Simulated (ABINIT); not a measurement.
# BaF2 (Frankdicksonite): G0W0 with ABINIT, start to end, part 2 of 3

How does a plane-wave GW calculation on BaF2 (Frankdicksonite) run from the first input to the gap?

ABINIT 10.8.3; PBE and many-body steps on it, plane waves. Known limits of the many-body steps: not at the basis limit; screening head approximate.

So far. Step 2 (Ground state): The gap is indirect, with the least direct gap 0.06 eV higher.

## (3) Bands along the symmetry lines

Level of this step: DFT, PBE with spin-orbit coupling, plane waves, norm-conserving pseudopotentials (ABINIT).

Levels along a band path, at the cheap level, show where the edges lie and whether the meshes to come will hold them.

The input, run.abi:

```
acell 3*1.0 Angstrom
rprim 
  0.000000000000 3.100050000000 3.100050000000
  3.100050000000 0.000000000000 3.100050000000
  3.100050000000 3.100050000000 0.000000000000
ntypat 2
znucl 56 9
natom 3
typat 1 2 2
xred 
  0.000000000000 0.000000000000 0.000000000000
  0.250000000000 0.250000000000 0.250000000000
  0.750000000000 0.750000000000 0.750000000000
pp_dirpath "pseudos"
pseudos "Ba.upf, F.upf"
ecut 36
nspinor 2
iscf -2
irdden 1
kptopt 0
nkpt 26
kpt 
  0.00000000 0.00000000 0.00000000
  0.12500000 0.00000000 0.12500000
  0.25000000 0.00000000 0.25000000
  0.37500000 0.00000000 0.37500000
  0.50000000 0.00000000 0.50000000
  0.53125000 0.06250000 0.53125000
  0.56250000 0.12500000 0.56250000
  0.59375000 0.18750000 0.59375000
  0.62500000 0.25000000 0.62500000
  0.37500000 0.37500000 0.75000000
  0.28125000 0.28125000 0.56250000
  0.18750000 0.18750000 0.37500000
  0.09375000 0.09375000 0.18750000
  0.00000000 0.00000000 0.00000000
  0.12500000 0.12500000 0.12500000
  0.25000000 0.25000000 0.25000000
  0.37500000 0.37500000 0.37500000
  0.50000000 0.50000000 0.50000000
  0.50000000 0.43750000 0.56250000
  0.50000000 0.37500000 0.62500000
  0.50000000 0.31250000 0.68750000
  0.50000000 0.25000000 0.75000000
  0.50000000 0.18750000 0.68750000
  0.50000000 0.12500000 0.62500000
  0.50000000 0.06250000 0.56250000
  0.50000000 0.00000000 0.50000000
istwfk *1
nband 40
nbdbuf 6
tolwfr 1e-08
nstep 40
prtwf 0
prtvol 0
indata_prefix "in"
outdata_prefix "out"
tmpdata_prefix "tmp"
```

The run is started by

```sh
$ OMP_NUM_THREADS=1 mpirun -n 4 abinit run.abi > log
```

Numbers of over 12 decimals in the logs are rounded to 6 here.

What it wrote:

```text
.Version 10.8.3 of ABINIT. v10.8.2 released Aug 2026.

 Symmetries : space group Fm -3 m (#225); Bravais cF (face-center cubic)
[... echo of the input left out ...]
== DATASET  1 ==================================================================
-   mpi_nproc: 4, omp_nthreads: 1 (-1 if OMP is not activated)

--- !DatasetInfo
iteration_state: {dtset: 1, }
dimensions: {natom: 3, nkpt: 26, mband: 40, nsppol: 1, nspinor: 2, nspden: 1, mpw: 4184, }
cutoff_energies: {ecut:  36.0, pawecutdg:  -1.0, }
electrons: {nelect:   2.40000000E+01, charge:   0.00000000E+00, occopt:   1.00000000E+00, tsmear:   1.00000000E-02, }

 Real(R)+Recip(G) space primitive vectors, cartesian coordinates (Bohr,Bohr^-1):
 R(1)=  0.0000000  5.8582455  5.8582455  G(1)= -0.0853498  0.0853498  0.0853498
 R(2)=  5.8582455  0.0000000  5.8582455  G(2)=  0.0853498 -0.0853498  0.0853498
 R(3)=  5.8582455  5.8582455  0.0000000  G(3)=  0.0853498  0.0853498 -0.0853498
 Unit cell volume ucvol=  4.0209872E+02 bohr^3
 Angles (23,13,12)=  6.00000000E+01  6.00000000E+01  6.00000000E+01 degrees

 getcut: wavevector=  0.0000  0.0000  0.0000  ngfft=  48  48  48
         ecut(hartree)=     36.000   => boxcut(ratio)=   2.14507

--- Pseudopotential description ------------------------------------------------
- Ba Generated using ONCVPSP code by D. R. Hamann
- 56.00000  10.00000  180419                  znucl, zion, pspdat
12 -101130 2 -1 1958                          pspcod,pspxc,lmax,lloc,mmax
     nproj     2     4     4     0
     spin-orbit psp
        nprojso     4     4     0
  pspatm : epsatm=   26.75230557
         --- l  ekb(1:nproj) -->
             0    0.672617    6.665807
             1    4.978102    0.415169    0.012799    0.000491
             2    2.533363    0.416634    0.001442    0.000020
  spin-orbit 1   -0.421689    0.288442    0.063418   -0.006729
  spin-orbit 2    0.049983   -0.043624    0.011004   -0.000570
 pspatm: atomic psp has been read  and splines computed

- F Generated using ONCVPSP code by D. R. Hamann
-  9.00000   7.00000  180423                  znucl, zion, pspdat
12 -101130 2 -1 832                           pspcod,pspxc,lmax,lloc,mmax
     nproj     2     2     2     0
     spin-orbit psp
        nprojso     3     2     0
  pspatm : epsatm=    4.87862678
         --- l  ekb(1:nproj) -->
             0    1.070104    6.519527
             1   -3.955496   -1.291891
[...]
spin-orbit 1    0.008185    0.003003   -0.000071
  spin-orbit 2   -0.008568    0.000210
 pspatm: atomic psp has been read  and splines computed

--------------------------------------------------------------------------------

================================================================================
 prteigrs : about to open file out_EIG
 Non-SCF case, kpt    1 (  0.00000  0.00000  0.00000), residuals and eigenvalues=
[...]
Non-SCF case, kpt    3 (  0.25000  0.00000  0.25000), residuals and eigenvalues=
[...]
5.8626E-01  5.8627E-01  5.9252E-01  5.9254E-01
[...]
Non-SCF case, kpt   25 (  0.50000  0.06250  0.56250), residuals and eigenvalues=
[...]
Non-SCF case, kpt   26 (  0.50000  0.00000  0.50000), residuals and eigenvalues=
[...]
2.9524E-01  2.9524E-01  3.6021E-01  3.6021E-01  4.2164E-01  4.2164E-01
  4.6665E-01  4.6665E-01  4.7079E-01  4.7079E-01  5.0232E-01  5.0232E-01
[...]
--- !ResultsGS
iteration_state: {dtset: 1, }
comment   : Summary of ground state results
lattice_vectors:
- [  0.0000000,   5.8582455,   5.8582455, ]
- [  5.8582455,   0.0000000,   5.8582455, ]
- [  5.8582455,   5.8582455,   0.0000000, ]
lattice_lengths: [   8.28481,    8.28481,    8.28481, ]
lattice_angles: [ 60.000,  60.000,  60.000, ] # degrees, (23, 13, 12)
lattice_volume:   4.0209872E+02
convergence: {deltae:  0.000E+00, res2:  0.000E+00, residm:  9.924E-09, diffor:  0.000E+00, }
etotal    :  -7.76692872E+01
entropy   :   0.00000000E+00
fermie    :   2.78021492E-02
cartesian_stress_tensor: null
pressure_GPa: null
xred      :
- [  0.0000E+00,   0.0000E+00,   0.0000E+00, Ba]
- [  2.5000E-01,   2.5000E-01,   2.5000E-01,  F]
- [  7.5000E-01,   7.5000E-01,   7.5000E-01,  F]
cartesian_forces: null
force_length_stats: {min: null, max: null, mean: null, }

 Integrated electronic density in atomic spheres:
 ------------------------------------------------
 Atom  Sphere_radius  Integrated_density
[...]
================================================================================

 ----iterations are completed or convergence reached----

 Mean square residual over all n,k,spin=   47.308E-10; max=  99.244E-10
 reduced coordinates (array xred) for    3 atoms
[...]
0.250000000000      0.250000000000      0.250000000000
       0.750000000000      0.750000000000      0.750000000000

 cartesian coordinates (angstrom) at end:
[...]
2      1.550025     1.550025     1.550025
    3      4.650075     4.650075     4.650075
 length scales=  1.889726125908  1.889726125908  1.889726125908 bohr
              =  1.000000000000  1.000000000000  1.000000000000 angstroms
 prteigrs : about to open file out_EIG
 Eigenvalues (hartree) for nkpt=  26  k points:
 kpt#   1, nband= 40, wtk=  1.00000, kpt=  0.0000  0.0000  0.0000 (reduced coord)
[...]
kpt#   2, nband= 40, wtk=  1.00000, kpt=  0.1250  0.0000  0.1250 (reduced coord)
[...]
kpt#   3, nband= 40, wtk=  1.00000, kpt=  0.2500  0.0000  0.2500 (reduced coord)
[...]
kpt#  25, nband= 40, wtk=  1.00000, kpt=  0.5000  0.0625  0.5625 (reduced coord)
[...]
kpt#  26, nband= 40, wtk=  1.00000, kpt=  0.5000  0.0000  0.5000 (reduced coord)
[...]
0.29524    0.29524    0.36021    0.36021    0.42164    0.42164    0.46665    0.46665
   0.47079    0.47079    0.50232    0.50232    0.57250    0.57485    0.57631    0.57731

== END DATASET(S) ==============================================================
================================================================================

 -outvars: echo values of variables after computation  --------
            nband          40
             nkpt          26
          spgroup         225
 [... the other variables as echoed above ...]

 Calculation completed.
```

Wall time 52 s (4 MPI ranks of Arm Neoverse V1, shared host); peak memory 0.41 GiB; 3.4 min of CPU time.

This step gave:

| Quantity | Value |
| --- | --- |
| gap | 6.806 eV |
| k of the valence top | 0.25, 0, 0.25 |
| k of the conduction bottom | 0, 0, 0 |
| least direct gap | 6.858 eV |

The gap is 6.806 eV, +0.005 eV from the run before at this level.

The electronic bands at the labelled points (eV, zero at the top of the highest filled band):

| point | band 21 | band 22 | band 23 | band 24 | band 25 | band 26 | band 27 | band 28 |
| --- | --- | --- | --- | --- | --- | --- | --- | --- |
| Γ | -0.05 | -0.05 | -0.05 | -0.05 | 6.81 | 6.81 | 9.23 | 9.23 |
| halfway | -0.10 | -0.10 | 0.00 | 0.00 | 7.89 | 7.89 | 9.24 | 9.24 |
| X | -0.26 | -0.26 | -0.15 | -0.15 | 7.28 | 7.28 | 9.05 | 9.05 |
| halfway | -0.28 | -0.28 | -0.16 | -0.16 | 7.36 | 7.36 | 9.15 | 9.15 |
| U | -0.21 | -0.21 | -0.17 | -0.17 | 7.57 | 7.57 | 9.41 | 9.41 |
| jump to K | -0.21 | -0.21 | -0.17 | -0.17 | 7.57 | 7.57 | 9.41 | 9.41 |
| halfway | -0.28 | -0.28 | 0.00 | 0.00 | 8.21 | 8.21 | 9.09 | 9.09 |
| Γ | -0.05 | -0.05 | -0.05 | -0.05 | 6.81 | 6.81 | 9.23 | 9.23 |
| halfway | -0.20 | -0.20 | -0.10 | -0.10 | 7.96 | 7.96 | 9.21 | 9.21 |
| L | -0.23 | -0.23 | -0.10 | -0.10 | 9.12 | 9.12 | 9.22 | 9.22 |
| halfway | -0.24 | -0.24 | -0.08 | -0.08 | 8.04 | 8.04 | 9.46 | 9.46 |
| W | -0.30 | -0.30 | -0.20 | -0.20 | 7.58 | 7.58 | 9.79 | 9.79 |
| halfway | -0.30 | -0.30 | -0.17 | -0.17 | 7.42 | 7.42 | 9.27 | 9.27 |
| X | -0.26 | -0.26 | -0.15 | -0.15 | 7.28 | 7.28 | 9.05 | 9.05 |

## (4) Empty states on the mesh, 4×4×4 mesh, 114 bands

The sums over transitions need many empty states on a uniform mesh; this step solves for them.

The input, run.abi:

```
acell 3*1.0 Angstrom
rprim 
  0.000000000000 3.100050000000 3.100050000000
  3.100050000000 0.000000000000 3.100050000000
  3.100050000000 3.100050000000 0.000000000000
ntypat 2
znucl 56 9
natom 3
typat 1 2 2
xred 
  0.000000000000 0.000000000000 0.000000000000
  0.250000000000 0.250000000000 0.250000000000
  0.750000000000 0.750000000000 0.750000000000
pp_dirpath "pseudos"
pseudos "Ba.upf, F.upf"
ecut 36
nspinor 2
ngkpt 4 4 4
nshiftk 1
shiftk 0 0 0
kptopt 1
chksymbreak 0
iscf -2
irdden 1
istwfk *1
nband 114
nbdbuf 10
tolwfr 1e-09
nstep 60
prtvol 0
indata_prefix "in"
outdata_prefix "out"
tmpdata_prefix "tmp"
```

What it wrote:

```text
.Version 10.8.3 of ABINIT. v10.8.2 released Aug 2026.

 Symmetries : space group Fm -3 m (#225); Bravais cF (face-center cubic)
[... echo of the input left out ...]
== DATASET  1 ==================================================================
-   mpi_nproc: 4, omp_nthreads: 1 (-1 if OMP is not activated)

--- !DatasetInfo
iteration_state: {dtset: 1, }
dimensions: {natom: 3, nkpt: 8, mband: 114, nsppol: 1, nspinor: 2, nspden: 1, mpw: 4184, }
cutoff_energies: {ecut:  36.0, pawecutdg:  -1.0, }
electrons: {nelect:   2.40000000E+01, charge:   0.00000000E+00, occopt:   1.00000000E+00, tsmear:   1.00000000E-02, }

 Real(R)+Recip(G) space primitive vectors, cartesian coordinates (Bohr,Bohr^-1):
 R(1)=  0.0000000  5.8582455  5.8582455  G(1)= -0.0853498  0.0853498  0.0853498
 R(2)=  5.8582455  0.0000000  5.8582455  G(2)=  0.0853498 -0.0853498  0.0853498
 R(3)=  5.8582455  5.8582455  0.0000000  G(3)=  0.0853498  0.0853498 -0.0853498
 Unit cell volume ucvol=  4.0209872E+02 bohr^3
 Angles (23,13,12)=  6.00000000E+01  6.00000000E+01  6.00000000E+01 degrees

 getcut: wavevector=  0.0000  0.0000  0.0000  ngfft=  48  48  48
         ecut(hartree)=     36.000   => boxcut(ratio)=   2.14507

--- Pseudopotential description ------------------------------------------------
- Ba Generated using ONCVPSP code by D. R. Hamann
- 56.00000  10.00000  180419                  znucl, zion, pspdat
12 -101130 2 -1 1958                          pspcod,pspxc,lmax,lloc,mmax
     nproj     2     4     4     0
     spin-orbit psp
        nprojso     4     4     0
  pspatm : epsatm=   26.75230557
         --- l  ekb(1:nproj) -->
             0    0.672617    6.665807
             1    4.978102    0.415169    0.012799    0.000491
             2    2.533363    0.416634    0.001442    0.000020
  spin-orbit 1   -0.421689    0.288442    0.063418   -0.006729
  spin-orbit 2    0.049983   -0.043624    0.011004   -0.000570
 pspatm: atomic psp has been read  and splines computed

- F Generated using ONCVPSP code by D. R. Hamann
-  9.00000   7.00000  180423                  znucl, zion, pspdat
12 -101130 2 -1 832                           pspcod,pspxc,lmax,lloc,mmax
     nproj     2     2     2     0
     spin-orbit psp
        nprojso     3     2     0
  pspatm : epsatm=    4.87862678
         --- l  ekb(1:nproj) -->
             0    1.070104    6.519527
             1   -3.955496   -1.291891
[...]
spin-orbit 1    0.008185    0.003003   -0.000071
  spin-orbit 2   -0.008568    0.000210
 pspatm: atomic psp has been read  and splines computed

--------------------------------------------------------------------------------

================================================================================
 prteigrs : about to open file out_EIG
 Non-SCF case, kpt    1 (  0.00000  0.00000  0.00000), residuals and eigenvalues=
  4.12E-10  7.38E-10  6.50E-10  9.63E-10  3.06E-10  9.97E-10  4.20E-10  7.34E-10
  2.48E-10  2.59E-10  5.83E-10  7.90E-10  3.17E-10  3.50E-10  1.42E-10  1.47E-10
  3.58E-10  4.25E-10  2.10E-10  3.93E-10  1.72E-10  2.83E-10  7.15E-10  9.75E-10
[...]
5.75E-10  5.08E-10
 -8.1848E-01 -8.1848E-01 -6.6620E-01 -6.6620E-01 -6.6413E-01 -6.6413E-01
 -3.1398E-01 -3.1398E-01 -2.3895E-01 -2.3895E-01 -2.3895E-01 -2.3895E-01
 -2.8057E-02 -2.8057E-02 -2.6511E-02 -2.6511E-02 -2.6511E-02 -2.6511E-02
[...]
1.4691E+00  1.4691E+00  1.4928E+00  1.4928E+00  1.4947E+00  1.4947E+00
  1.4947E+00  1.4947E+00  1.5653E+00  1.5654E+00  1.5792E+00  1.5792E+00
 prteigrs : prtvol=0 or 1, do not print more k-points.

--- !ResultsGS
iteration_state: {dtset: 1, }
comment   : Summary of ground state results
lattice_vectors:
- [  0.0000000,   5.8582455,   5.8582455, ]
- [  5.8582455,   0.0000000,   5.8582455, ]
- [  5.8582455,   5.8582455,   0.0000000, ]
lattice_lengths: [   8.28481,    8.28481,    8.28481, ]
lattice_angles: [ 60.000,  60.000,  60.000, ] # degrees, (23, 13, 12)
lattice_volume:   4.0209872E+02
convergence: {deltae:  0.000E+00, res2:  0.000E+00, residm:  9.998E-10, diffor:  0.000E+00, }
etotal    :  -7.76692872E+01
entropy   :   0.00000000E+00
fermie    :   2.78021492E-02
cartesian_stress_tensor: null
pressure_GPa: null
xred      :
- [  0.0000E+00,   0.0000E+00,   0.0000E+00, Ba]
- [  2.5000E-01,   2.5000E-01,   2.5000E-01,  F]
- [  7.5000E-01,   7.5000E-01,   7.5000E-01,  F]
cartesian_forces: null
force_length_stats: {min: null, max: null, mean: null, }

 Integrated electronic density in atomic spheres:
 ------------------------------------------------
 Atom  Sphere_radius  Integrated_density
[...]
================================================================================

 ----iterations are completed or convergence reached----

 Mean square residual over all n,k,spin=   37.188E-11; max=  99.980E-11
 reduced coordinates (array xred) for    3 atoms
[...]
0.250000000000      0.250000000000      0.250000000000
       0.750000000000      0.750000000000      0.750000000000

 cartesian coordinates (angstrom) at end:
    1      0.000000     0.000000     0.000000
    2      1.550025     1.550025     1.550025
    3      4.650075     4.650075     4.650075
 length scales=  1.889726125908  1.889726125908  1.889726125908 bohr
              =  1.000000000000  1.000000000000  1.000000000000 angstroms
 prteigrs : about to open file out_EIG
 Eigenvalues (hartree) for nkpt=   8  k points:
 kpt#   1, nband=114, wtk=  0.01563, kpt=  0.0000  0.0000  0.0000 (reduced coord)
[...]
1.46864    1.46864    1.46906    1.46906    1.46906    1.46906    1.46906    1.46906
   1.49283    1.49283    1.49470    1.49470    1.49470    1.49470    1.56534    1.56540
   1.57917    1.57918
 prteigrs : prtvol=0 or 1, do not print more k-points.

== END DATASET(S) ==============================================================
================================================================================

 -outvars: echo values of variables after computation  --------
            nband         114
             nkpt           8
          spgroup         225
 [... the other variables as echoed above ...]

 Calculation completed.
```

Wall time 66 s (4 MPI ranks); peak memory 0.44 GiB.

Numbers from this step:

```
gap                                                           : 6.801 eV
k of the valence top                                          : -0.25, 0.25, 0
k of the conduction bottom                                    : 0, 0, 0
least direct gap                                              : 6.858 eV
k points computed                                             : 8
lowest point of the top converged band, above the valence top : 39.22 eV
```

On this mesh the gap is 6.801 eV.

## (5) Screening, 4×4×4 mesh, 104 bands, screening to 98 eV

The RPA dielectric matrix is built and inverted for each q.

This step: RPA screening on PBE with spin-orbit coupling, plane waves, norm-conserving pseudopotentials.

run.abi, as its differences from that of step 4:

```diff
@@ -22,10 +22,11 @@
 chksymbreak 0
-iscf -2
-irdden 1
 istwfk *1
-nband 114
-nbdbuf 10
-tolwfr 1e-09
-nstep 60
-prtvol 0
+occopt 1
+irdwfk 1
+optdriver 3
+nband 104
+ecuteps 3.6
+inclvkb 0
+awtr 1
+symchi 1
 indata_prefix "in"
```

What it wrote:

```text
.Version 10.8.3 of ABINIT. v10.8.2 released Aug 2026.

 Symmetries : space group Fm -3 m (#225); Bravais cF (face-center cubic)
[... echo of the input left out ...]
== DATASET  1 ==================================================================
-   mpi_nproc: 4, omp_nthreads: 1 (-1 if OMP is not activated)

--- !DatasetInfo
iteration_state: {dtset: 1, }
dimensions: {natom: 3, nkpt: 8, mband: 104, nsppol: 1, nspinor: 2, nspden: 1, mpw: 4184, }
cutoff_energies: {ecut:  36.0, pawecutdg:  -1.0, }
electrons: {nelect:   2.40000000E+01, charge:   0.00000000E+00, occopt:   1.00000000E+00, tsmear:   1.00000000E-02, }

 SCREENING: Calculation of the susceptibility and dielectric matrices

 Based on a program developped by R.W. Godby, V. Olevano, G. Onida, and L. Reining.
 Incorporated in ABINIT by V. Olevano, G.-M. Rignanese, and M. Torrent.
.Using double precision arithmetic ; gwpc =  8

[... cell and pseudopotentials left out ...]
--------------------------------------------------------------------------------

 ==== K-mesh for the wavefunctions ====
 Number of points in the irreducible wedge :     8
[... list of points left out ...]
 Together with 48 symmetry operations and time-reversal symmetry
 yields    64 points in the full Brillouin Zone.

 ==== Q-mesh for the screening function ====
 Number of points in the irreducible wedge :     8
[... list of points left out ...]
 Together with 48 symmetry operations and time-reversal symmetry
 yields    64 points in the full Brillouin Zone.

 setmesh: FFT mesh size selected  =    30x   30x   30
          total number of points  =        27000

 vcoul_init : cutoff-mode = AUXILIARY_FUNCTION
 q-points for optical limit:   1
     1)      0.000010    0.000020    0.000030

- screening: taking advantage of time-reversal symmetry
- Maximum band index for partially occupied states nbvw = 24
- Remaining bands to be divided among processors   nbcw = 80
- Number of bands treated by each node ~20

 Number of electrons calculated from density =   24.0000; Expected =   24.0000
 average of density, n =  0.059687
 r_s =    1.5874
 omega_plasma =   23.5665 [eV]

 calculating chi0 at frequencies [eV] :
  1    0.000000E+00    0.000000E+00
  2    0.000000E+00    2.356649E+01

--------------------------------------------------------------------------------
  q-point number  1        q = ( 0.000000, 0.000000, 0.000000) [r.l.u.]
--------------------------------------------------------------------------------
[... chi0 elements left out ...]
 For q-point:  0.000010 0.000020 0.000030
  dielectric constant =   2.4358
  dielectric constant without local fields =   2.6587

  Average fulfillment of the sum rule on Im[epsilon] for q-point    1 :     44.71  [%]
[... wings left out ...]
  q-point number  2        q = ( 0.250000, 0.000000, 0.000000) [r.l.u.]
--------------------------------------------------------------------------------
[... chi0 elements left out ...]
  Average fulfillment of the sum rule on Im[epsilon] for q-point    2 :     61.47  [%]

 [... 6 further q-points ...]
```

Elapsed: 96 s, on 4 MPI ranks; peak memory 1.7 GiB.

This step gave:

```
ε∞ with local fields, on this mesh, along the program's q direction : 2.436
the same without local fields                                       : 2.659
plasma frequency                                                    : 23.57 eV
plane waves in the screening matrix                                 : 137
```

Local fields lower ε∞ by 8 %.

[end of part 2 of 3]

[Paths, hosts, dates, memory and timing lines, banners, echoed tables and standing remarks are left out of the program output.]

[Logs are printed without paths, hosts, clocks, repeated set-up lines and the standing remarks that a program may print on its own settings, such as how far it seeks lower states.]

[Runs of the session that timed out or met a known fault of the program may be left out.]

[Hosts, paths, dates, database ids (printed as entryN), source tags and the programs' standing remarks are cut or masked in the printed files.]

[G0W0 gaps are taken among the corrected bands and points alone; a level outside them can change the order at an edge.]

[Where the unnamed code stands beside ABINIT at settings called matched, ABINIT's density can come from a denser mesh and the files from another edition; pairs whose starting gaps differed by over 0.03 eV were left out, so agreement reads better than it is.]
